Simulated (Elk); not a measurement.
# CdF2 (Fm-3m): optical spectra by all-electron TDDFT kernels and BSE

Wanted: ε₂ and ε(0) of CdF2 (Fm-3m) at five levels, with cost.

Calculated with Elk 11.2.3 (patched build); PBE with a scissors shift, linear response and BSE, all-electron APW+lo.

### 1. The structure

It takes space group Fm-3m (No. 225, cubic). The conventional cell has a = 5.388 Å, b = 5.388 Å, c = 5.388 Å, α = 90.00°, β = 90.00°, γ = 90.00°. Nearest to Cd lie 8 F at 2.33 Å. Nearest to F lie 4 Cd at 2.33 Å. Farther neighbours and most contacts between anions are not listed.

The cell and positions come from the Crystallography Open Database and are kept as given unless a step says otherwise.

### 2. Ground state

The input, elk.in:

```
tasks
  0

xctype
  20

rgkmax
  8.5

gmaxvr
  18.0

lmaxapw
  10

lmaxo
  8

nxlo
  2

lorbcnd
  .true.

autolinengy
  .true.

tshift
  .false.

ngridk
  6 6 6

swidth
  0.0005

maxscl
  80

sppath
  './'

avec
  0.0000000000 5.0909221797 5.0909221797
  5.0909221797 -0.0000000000 5.0909221797
  5.0909221797 5.0909221797 -0.0000000000

atoms
  2
  'Cd.in'
  1
  0.0000000000 0.0000000000 0.0000000000
  'F.in'
  2
  0.2500000000 0.2500000000 0.2500000000
  0.7500000000 0.7500000000 0.7500000000
```

Command:

```bash
$ OMP_NUM_THREADS=8 elk > log
```

Numbers of over 12 decimals in the logs are rounded to 6 here.

What it wrote:

```text
┌─────────────────────────┐
│ Elk code version 11.2.3 │
└─────────────────────────┘

All units are atomic (Hartree, Bohr, etc.)

┌─────────────────────────────────────────────────┐
│ Ground-state run starting from atomic densities │
└─────────────────────────────────────────────────┘

Lattice vectors :
   0.000000000       5.090922180       5.090922180
   5.090922180      -0.000000000       5.090922180
   5.090922180       5.090922180      -0.000000000

Reciprocal lattice vectors :
 -0.6170969704      0.6170969704      0.6170969704
  0.6170969704     -0.6170969704      0.6170969704
  0.6170969704      0.6170969704     -0.6170969704

Unit cell volume      :    263.8878355
Brillouin zone volume :   0.9399835084

Muffin-tin inner radius fraction :   0.1000000000E-01

Nuclei treated as point charges

Species : 1 (Cd)
 parameters loaded from : Cd.in
 name : cadmium
 nuclear charge    :   -48.00000000
 electronic charge :    48.00000000
 atomic mass :    204912.7176
 muffin-tin radius :    2.463707964
 number of radial points in muffin-tin :   1193
 inner part over the whole radius :   0.9993705837E-02
 number on inner part of muffin-tin    :    849
 approximate nuclear radius :   0.8708852602E-04
 number of mesh points to nuclear radius :    427
 atomic positions (lattice), magnetic fields (Cartesian) :
  1 :   0.00000000  0.00000000  0.00000000    0.00000000  0.00000000  0.00000000

Species : 2 (F)
 parameters loaded from : F.in
 name : fluorine
 nuclear charge    :   -9.000000000
 electronic charge :    9.000000000
 atomic mass :    34631.97045
 muffin-tin radius :    1.895159972
 number of radial points in muffin-tin :    593
 inner part over the whole radius :   0.9865265916E-02
 number on inner part of muffin-tin    :    409
 approximate nuclear radius :   0.5278478738E-04
 number of mesh points to nuclear radius :    175
 atomic positions (lattice), magnetic fields (Cartesian) :
  1 :   0.25000000  0.25000000  0.25000000    0.00000000  0.00000000  0.00000000
  2 :  -0.25000000 -0.25000000 -0.25000000    0.00000000  0.00000000  0.00000000

Total number of atoms per unit cell :    3
Total muffin-tin volume :    119.6644651
 ratio of muffin-tin to unit cell volume :   0.4534671514

Spin treatment :
 spin-unpolarised

Number of Bravais lattice symmetries :   48
Number of crystal symmetries         :   48
Crystal has inversion symmetry
Real symmetric eigensolver will be used

k-point grid :      6     6     6
k-point offset :    0.000000000       0.000000000       0.000000000
k-point set is reduced with full crystal symmetry group
Total number of k-points :       16

Muffin-tin radius times maximum |G+k| :    8.500000000
 using average radius
Maximum |G+k| for APW functions       :    4.077372275
Maximum (1/2)|G+k|²                   :    8.312482333
Maximum |G| for potential and density :    18.00000000
[...]
Coulomb                     :     -11689.496095447
 Coulomb potential           :     -9301.0663790219
 nuclear-nuclear             :     -631.93619467122
 electron-nuclear            :     -12829.603667006
 Hartree                     :      1772.0437662307
 Madelung                    :     -7038.9629059356
 xc potential                :     -237.47823268185
 exchange                    :     -172.81104678622
 correlation                 :     -3.196805
 electron entropic           :    -0.10357330891629E-11
 total energy                :     -5796.2063915557

Difference between fixed linearisation and Fermi energies (dlefe) :  -0.9549072126E-01

Density of states at Fermi energy :   0.1999203766E-06
 (states/Hartree/unit cell)

Estimated indirect band gap :   0.1474529498
 from k-point 1 to k-point 1
Estimated direct band gap   :   0.1474529498
 at k-point 1

Charges :
 core                        :    34.00000000
 valence                     :    32.00000000
 interstitial                :    1.872650203
 muffin-tins (core leakage)
  species : 1 (Cd)
   atom 1                    :    45.97973642     (  0.5163382570E-03)
  species : 2 (F)
   atom 1                    :    9.073806687     ( -0.2910794255E-06)
   atom 2                    :    9.073806687     ( -0.2910794255E-06)
 total in muffin-tins        :    64.12734980
 total calculated charge     :    65.99982377
 total charge                :    66.00000000
 error                       :   0.1762335051E-03

[... loops left out ...]

┌──────────────────┐
│ Loop number : 16 │
└──────────────────┘

Energies :
 Fermi                       :     0.37415497498913E-01
 sum of occupied eigenvalues :     -3459.9836933206
 electron kinetic            :      6066.9162508524
 core electron kinetic       :      5830.4134047707
 Coulomb                     :     -11687.164349403
 Coulomb potential           :     -9298.1093187105
 nuclear-nuclear             :     -631.93619467122
 electron-nuclear            :     -12827.682318595
 Hartree                     :      1772.4541638627
 Madelung                    :     -7038.1096900480
 xc potential                :     -228.79062546248
 exchange                    :     -172.43862201232
 correlation                 :     -3.199121
 electron entropic           :    -0.10923238203526E-11
 total energy                :     -5795.8858414572

Difference between fixed linearisation and Fermi energies (dlefe) :  -0.1184208185

Density of states at Fermi energy :   0.1999144646E-06
 (states/Hartree/unit cell)

Estimated indirect band gap :   0.1143630804
 from k-point 16 to k-point 1
Estimated direct band gap   :   0.1319489095
 at k-point 1

Charges :
 core                        :    34.00000000
 valence                     :    32.00000000
 interstitial                :    2.088307543
 muffin-tins (core leakage)
  species : 1 (Cd)
   atom 1                    :    46.19000863     (  0.5041046039E-03)
  species : 2 (F)
   atom 1                    :    8.860841911     ( -0.2910737154E-06)
   atom 2                    :    8.860841911     ( -0.2910737154E-06)
 total in muffin-tins        :    63.91169246
 total calculated charge     :    65.99985952
 total charge                :    66.00000000
 error                       :   0.1404822399E-03

┌──────────────────────────────┐
│ Self-consistent loop stopped │
└──────────────────────────────┘

Warning : core states of species 1 leak from the muffin-tin :   0.5041046039E-03

Wrote STATE.OUT
```

Elapsed: 22 s, on 8 threads of Arm Neoverse V1, shared host; peak memory 0.28 GiB.

Gap 3.11 eV, least direct gap 3.59 eV on this mesh.

### 3. TB09 potential

The TB09 potential is fitted to give wider gaps than a GGA at the cost of a density functional; the difference of the two least direct gaps sets the scissors shift.

Changes to elk.in since step 2:

```diff
@@ -4,3 +4,3 @@
 xctype
-  20
+  100 208 12
 
@@ -18,9 +18,3 @@
 
-nxlo
-  2
-
 lorbcnd
-  .true.
-
-autolinengy
   .true.
@@ -37,3 +31,12 @@
 maxscl
-  80
+  35
+
+mixtype
+  3
+
+epspot
+  1.e-5
+
+epsengy
+  1.0
```

Command:

```bash
$ OMP_NUM_THREADS=8 elk > log
```

What it wrote:

```text
┌─────────────────────────┐
│ Elk code version 11.2.3 │
└─────────────────────────┘

All units are atomic (Hartree, Bohr, etc.)

┌─────────────────────────────────────────────────┐
│ Ground-state run starting from atomic densities │
└─────────────────────────────────────────────────┘

Lattice vectors :
   0.000000000       5.090922180       5.090922180
   5.090922180      -0.000000000       5.090922180
   5.090922180       5.090922180      -0.000000000

Reciprocal lattice vectors :
 -0.6170969704      0.6170969704      0.6170969704
[...]
atom 1                    :    46.10324362     (  0.4216551027E-03)
  species : 2 (F)
   atom 1                    :    9.117808711     ( -0.2910987202E-06)
   atom 2                    :    9.117808711     ( -0.2910987202E-06)
 total in muffin-tins        :    64.33886104
 total calculated charge     :    66.00001539
 total charge                :    66.00000000
 error                       :   0.1539007701E-04

Tran-Blaha '09 constant c :    1.526355931

┌──────────────────────────────┐
│ Self-consistent loop stopped │
└──────────────────────────────┘

Warning : core states of species 1 leak from the muffin-tin :   0.4216551027E-03

Wrote STATE.OUT
[key lines of the parts left out:]
total energy                :     -5619.2087414765
```

It took 76 s on 8 threads; peak memory 0.35 GiB.

Gap 6.82 eV, least direct gap 7.26 eV on this mesh. The potential's own target was not met, but the gap had settled. The shift taken is 3.667 eV.

### 4. Shifted mesh for spectra

Spectra converge faster on a mesh shifted off the symmetry points, so the states are solved again there.

Changes to elk.in since step 3:

```diff
@@ -4,3 +4,3 @@
 xctype
-  100 208 12
+  20
 
@@ -18,3 +18,9 @@
 
+nxlo
+  2
+
 lorbcnd
+  .true.
+
+autolinengy
   .true.
@@ -25,3 +31,3 @@
 ngridk
-  6 6 6
+  4 4 4
 
@@ -31,12 +37,9 @@
 maxscl
-  35
+  80
 
-mixtype
-  3
+vkloff
+  0.05 0.15 0.25
 
-epspot
-  1.e-5
-
-epsengy
-  1.0
+nempty
+  10
```

Command:

```bash
$ OMP_NUM_THREADS=8 elk > log
```

What it wrote:

```text
┌─────────────────────────┐
│ Elk code version 11.2.3 │
└─────────────────────────┘

All units are atomic (Hartree, Bohr, etc.)

┌─────────────────────────────────────────────────┐
│ Ground-state run starting from atomic densities │
└─────────────────────────────────────────────────┘

Lattice vectors :
   0.000000000       5.090922180       5.090922180
   5.090922180      -0.000000000       5.090922180
   5.090922180       5.090922180      -0.000000000

Reciprocal lattice vectors :
 -0.6170969704      0.6170969704      0.6170969704
[...]
muffin-tins (core leakage)
  species : 1 (Cd)
   atom 1                    :    46.18994643     (  0.5041024196E-03)
  species : 2 (F)
   atom 1                    :    8.860916937     ( -0.2910737349E-06)
   atom 2                    :    8.860916937     ( -0.2910737349E-06)
 total in muffin-tins        :    63.91178031
 total calculated charge     :    65.99984835
 total charge                :    66.00000000
 error                       :   0.1516499681E-03

┌──────────────────────────────┐
│ Self-consistent loop stopped │
└──────────────────────────────┘

Warning : core states of species 1 leak from the muffin-tin :   0.5041024196E-03

Wrote STATE.OUT
[key lines of the parts left out:]
total energy                :     -5795.8858287670
```

It took 55 s on 8 threads; peak memory 0.3 GiB.

Gap 3.22 eV, least direct gap 3.71 eV on this mesh.

### 5. Independent particles

The simplest spectrum: a sum over transitions, no local fields.

Changes to elk.in since step 4:

```diff
@@ -1,3 +1,4 @@
 tasks
-  0
+  120
+  121
 
@@ -33,8 +34,2 @@
 
-swidth
-  0.0005
-
-maxscl
-  80
-
 vkloff
@@ -44,2 +39,20 @@
   10
+
+swidth
+  0.00551
+
+scissor
+  0.13474
+
+gmaxrf
+  2.5
+
+wplot
+  325 100 0
+  0.0 0.5974
+
+optcomp
+  1 1
+  2 2
+  3 3
```

Command:

```bash
$ OMP_NUM_THREADS=8 elk > log
```

What it wrote:

```text
┌─────────────────────────────────┐
│ Elk code version 11.2.3 started │
└─────────────────────────────────┘

Info(readinput): the functional depends on the density's gradient
 muffin-tin radial points multiplied by    2.00000
 (not where nrmtscf is given)

┌────────────────────┐
│ Current task : 120 │
└────────────────────┘
Info(checkmt): changed muffin-tin radius of species 1 (Cd) from   2.6000 to   2.4637
Info(checkmt): changed muffin-tin radius of species 2 (F) from   2.0000 to   1.8952

Info(genpmat): 1 of 64 k-points
Info(genpmat): 5 of 64 k-points
[... further progress lines ...]

Info(writepmat):
 momentum matrix elements written to file PMAT.OUT

┌────────────────────┐
│ Current task : 121 │
└────────────────────┘
Info(dielectric): 1 of 64 k-points
Info(dielectric): 2 of 64 k-points
[... further progress lines ...]

Info(dielectric):
 dielectric tensor written to EPSILON_ij.OUT
 optical conductivity written to SIGMA_ij.OUT
 for components
  i = 1, j = 1
  i = 2, j = 2
  i = 3, j = 3

┌──────────────────┐
│ Elk code stopped │
└──────────────────┘
```

The job ended after 3.4 s (8 threads; peak memory 0.18 GiB).

ε(0) = 2.43, tallest peak 2.44 at 13.51 eV.

### 6. RPA with local fields

Local fields come in through the Hartree kernel.

Changes to elk.in since step 5:

```diff
@@ -1,4 +1,3 @@
 tasks
-  120
-  121
+  320
 
@@ -47,3 +46,3 @@
 gmaxrf
-  2.5
+  1.5
 
@@ -57,2 +56,5 @@
   3 3
+
+fxctype
+  1
```

Command:

```bash
$ OMP_NUM_THREADS=8 elk > log
```

What it wrote:

```text
┌─────────────────────────────────┐
│ Elk code version 11.2.3 started │
└─────────────────────────────────┘

Info(readinput): the functional depends on the density's gradient
 muffin-tin radial points multiplied by    2.00000
 (not where nrmtscf is given)

┌────────────────────┐
│ Current task : 320 │
└────────────────────┘
Info(checkmt): changed muffin-tin radius of species 1 (Cd) from   2.6000 to   2.4637
Info(checkmt): changed muffin-tin radius of species 2 (F) from   2.0000 to   1.8952
Info(tddftlr): 1 of 64 k-points
Info(tddftlr): 2 of 64 k-points
[... further progress lines ...]

Info(tddftlr):
 Dielectric tensor written to EPSILON_TDDFT_ij.OUT
 Inverse written to EPSINV_TDDFT_ij.OUT
 Macroscopic part written to EPSM_TDDFT_ij.OUT
 for components
  i = 1, j = 1
  i = 2, j = 2
  i = 3, j = 3

 Faraday angle parameters Δδ and Δβ written to FARADAY.OUT
 MOKE Kerr angle written to KERR_TDDFT.OUT
 Magnetic linear dichroism (MLD) spectrum written to MLD.OUT

 Note that the q-vector is zero and therefore the head of the
 tensor is a 3 × 3 matrix and the wings are 3 × ngrf matrices

┌──────────────────┐
│ Elk code stopped │
└──────────────────┘
```

It took 8.9 s on 8 threads; peak memory 0.22 GiB; 39 s of CPU time.

ε(0) = 2.37, tallest peak 2.55 at 13.51 eV.

### 7. Bootstrap kernel

The bootstrap kernel is long-ranged and tied to the screening, and can bind an exciton.

Changes to elk.in since step 6:

```diff
@@ -58,3 +58,3 @@
 fxctype
-  1
+  210
```

Command:

```bash
$ OMP_NUM_THREADS=8 elk > log
```

What it wrote:

```text
┌─────────────────────────────────┐
│ Elk code version 11.2.3 started │
└─────────────────────────────────┘

Info(readinput): the functional depends on the density's gradient
 muffin-tin radial points multiplied by    2.00000
 (not where nrmtscf is given)

┌────────────────────┐
│ Current task : 320 │
└────────────────────┘
Info(checkmt): changed muffin-tin radius of species 1 (Cd) from   2.6000 to   2.4637
Info(checkmt): changed muffin-tin radius of species 2 (F) from   2.0000 to   1.8952
Info(tddftlr): 1 of 64 k-points
Info(tddftlr): 2 of 64 k-points
[... further progress lines ...]
Info(tddftlr): done 10 bootstrap iterations
 head of matrix v⁻¹⸍² f_xc v⁻¹⸍² :   0.3147485242
  multiplied by -4π gives α :   -3.955246605

Info(tddftlr):
 Dielectric tensor written to EPSILON_TDDFT_ij.OUT
 Inverse written to EPSINV_TDDFT_ij.OUT
 Macroscopic part written to EPSM_TDDFT_ij.OUT
 for components
  i = 1, j = 1
  i = 2, j = 2
  i = 3, j = 3

 Faraday angle parameters Δδ and Δβ written to FARADAY.OUT
 MOKE Kerr angle written to KERR_TDDFT.OUT
 Magnetic linear dichroism (MLD) spectrum written to MLD.OUT

 Note that the q-vector is zero and therefore the head of the
 tensor is a 3 × 3 matrix and the wings are 3 × ngrf matrices

┌──────────────────┐
│ Elk code stopped │
└──────────────────┘
```

It took 8.9 s on 8 threads; peak memory 0.22 GiB; 39 s of CPU time.

ε(0) = 2.98, tallest peak 4.51 at 9.20 eV.

### 8. Adiabatic LDA kernel

A local kernel lacks the 1/q² term that binds excitons in a solid.

Changes to elk.in since step 7:

```diff
@@ -58,3 +58,3 @@
 fxctype
-  210
+  3
```

Command:

```bash
$ OMP_NUM_THREADS=8 elk > log
```

What it wrote:

```text
┌─────────────────────────────────┐
│ Elk code version 11.2.3 started │
└─────────────────────────────────┘

Info(readinput): the functional depends on the density's gradient
 muffin-tin radial points multiplied by    2.00000
 (not where nrmtscf is given)

┌────────────────────┐
│ Current task : 320 │
└────────────────────┘
Info(checkmt): changed muffin-tin radius of species 1 (Cd) from   2.6000 to   2.4637
Info(checkmt): changed muffin-tin radius of species 2 (F) from   2.0000 to   1.8952
Info(tddftlr): 1 of 64 k-points
Info(tddftlr): 2 of 64 k-points
[... further progress lines ...]

Info(tddftlr):
 Dielectric tensor written to EPSILON_TDDFT_ij.OUT
 Inverse written to EPSINV_TDDFT_ij.OUT
 Macroscopic part written to EPSM_TDDFT_ij.OUT
 for components
  i = 1, j = 1
  i = 2, j = 2
  i = 3, j = 3

 Faraday angle parameters Δδ and Δβ written to FARADAY.OUT
 MOKE Kerr angle written to KERR_TDDFT.OUT
 Magnetic linear dichroism (MLD) spectrum written to MLD.OUT

 Note that the q-vector is zero and therefore the head of the
 tensor is a 3 × 3 matrix and the wings are 3 × ngrf matrices

┌──────────────────┐
│ Elk code stopped │
└──────────────────┘
```

The job ended after 10 s (8 threads; peak memory 0.22 GiB; 41 s of CPU time).

ε(0) = 2.42, tallest peak 2.59 at 13.51 eV.

### 9. Inverse dielectric matrix

The static inverse dielectric matrix screens the electron-hole attraction in the next steps.

Changes to elk.in since step 8:

```diff
@@ -1,3 +1,3 @@
 tasks
-  320
+  180
 
@@ -46,3 +46,3 @@
 gmaxrf
-  1.5
+  2.5
 
@@ -56,5 +56,2 @@
   3 3
-
-fxctype
-  3
```

Command:

```bash
$ OMP_NUM_THREADS=8 elk > log
```

What it wrote:

```text
┌─────────────────────────────────┐
│ Elk code version 11.2.3 started │
└─────────────────────────────────┘

Info(readinput): the functional depends on the density's gradient
 muffin-tin radial points multiplied by    2.00000
 (not where nrmtscf is given)

┌────────────────────┐
│ Current task : 180 │
└────────────────────┘
Info(checkmt): changed muffin-tin radius of species 1 (Cd) from   2.6000 to   2.4637
Info(checkmt): changed muffin-tin radius of species 2 (F) from   2.0000 to   1.8952

Info(epsinv): 1 of 8 q-points
Info(epsinv): 2 of 8 q-points
[... further progress lines ...]

Info(writeepsinv):
 inverse RPA dielectric function, ϵ⁻¹(G,G',q,w), written to EPSINV.OUT

┌──────────────────┐
│ Elk code stopped │
└──────────────────┘
```

Wall time 91 s (8 threads); peak memory 0.22 GiB.

### 10. BSE

Light makes an electron and a hole together. The Bethe-Salpeter equation adds their screened attraction and their exchange, in a window of bands around the gap.

Changes to elk.in since step 9:

```diff
@@ -1,3 +1,5 @@
 tasks
-  180
+  185
+  186
+  187
 
@@ -57,2 +59,8 @@
 
+nvbse
+  4
+
+ncbse
+  4
+
 sppath
```

Command:

```bash
$ OMP_NUM_THREADS=8 elk > log
```

What it wrote:

```text
┌─────────────────────────────────┐
│ Elk code version 11.2.3 started │
└─────────────────────────────────┘

Info(readinput): the functional depends on the density's gradient
 muffin-tin radial points multiplied by    2.00000
 (not where nrmtscf is given)

┌────────────────────┐
│ Current task : 185 │
└────────────────────┘
Info(checkmt): changed muffin-tin radius of species 1 (Cd) from   2.6000 to   2.4637
Info(checkmt): changed muffin-tin radius of species 2 (F) from   2.0000 to   1.8952

Info(writehmlbse): setting up BSE Hamiltonian matrix
Info(hmlxbse): 1 of 64 k-points
Info(hmlxbse): 2 of 64 k-points
[... further progress lines ...]

Info(writehmlbse): BSE Hamiltonian matrix written to HMLBSE.OUT

┌────────────────────┐
│ Current task : 186 │
└────────────────────┘
Info(writeevbse): diagonalising the BSE Hamiltonian matrix

Info(writeevbse):
 BSE eigenvectors and eigenvalues written to EVBSE.OUT
 BSE eigenvalues written to EIGVAL_BSE.OUT

┌────────────────────┐
│ Current task : 187 │
└────────────────────┘

Info(dielectric_bse):
 dielectric tensor written to EPSILON_BSE_ij.OUT
 for components
  i = 1, j = 1
  i = 2, j = 2
  i = 3, j = 3

┌──────────────────┐
│ Elk code stopped │
└──────────────────┘
```

Run time: 62 s. Hardware: 8 threads; peak memory 0.26 GiB; 6.3 min of CPU time.

ε(0) = 1.83, tallest peak 3.91 at 12.00 eV; lowest state 6.166 eV.

The ε₂, BSE has structure finer than the step of the table below, so its rows give means over 0.5 eV, whole bins alone (the curve runs from 0 to 16.2 eV). Peaks (eV: height): 6.70: 1.39, 7.60: 2.82, 12.00: 3.91, 14.56: 1.77.

Broadening 0.15 eV; scissors 3.67 eV from TB09; shifted mesh; transition window only; mean of xx, yy and zz. Limits: finite bands, cutoff and mesh; coarse k mesh; exciton not shown settled in the k mesh. The ε₂, BSE by photon energy; means over each step:

```tsv
photon energy (eV)	ε₂, BSE
0.5	0.00138
1.0	0.00281
1.5	0.00438
2.0	0.00616
2.5	0.00827
3.0	0.0109
3.5	0.0143
4.0	0.0192
4.5	0.0265
5.0	0.0394
5.5	0.0692
6.0	0.233
6.5	0.757
7.0	0.809
7.5	2.17
8.0	1.85
8.5	0.920
9.0	0.942
9.5	1.08
10.0	1.15
10.5	1.23
11.0	1.13
11.5	1.13
12.0	2.82
12.5	1.56
13.0	0.760
13.5	0.708
14.0	0.964
14.5	1.62
15.0	1.50
15.5	1.45
```

(Continued in part 2 of 2.)

[Paths, hosts, dates, memory and timing lines, banners, echoed tables and standing remarks are left out of the program output.]

[Logs are printed without paths, hosts, clocks, repeated set-up lines and the standing remarks that a program may print on its own settings, such as how far it seeks lower states.]

[Runs of the session that timed out or met a known fault of the program may be left out.]

[Hosts, paths, dates, database ids (printed as entryN), source tags and the programs' standing remarks are cut or masked in the printed files.]
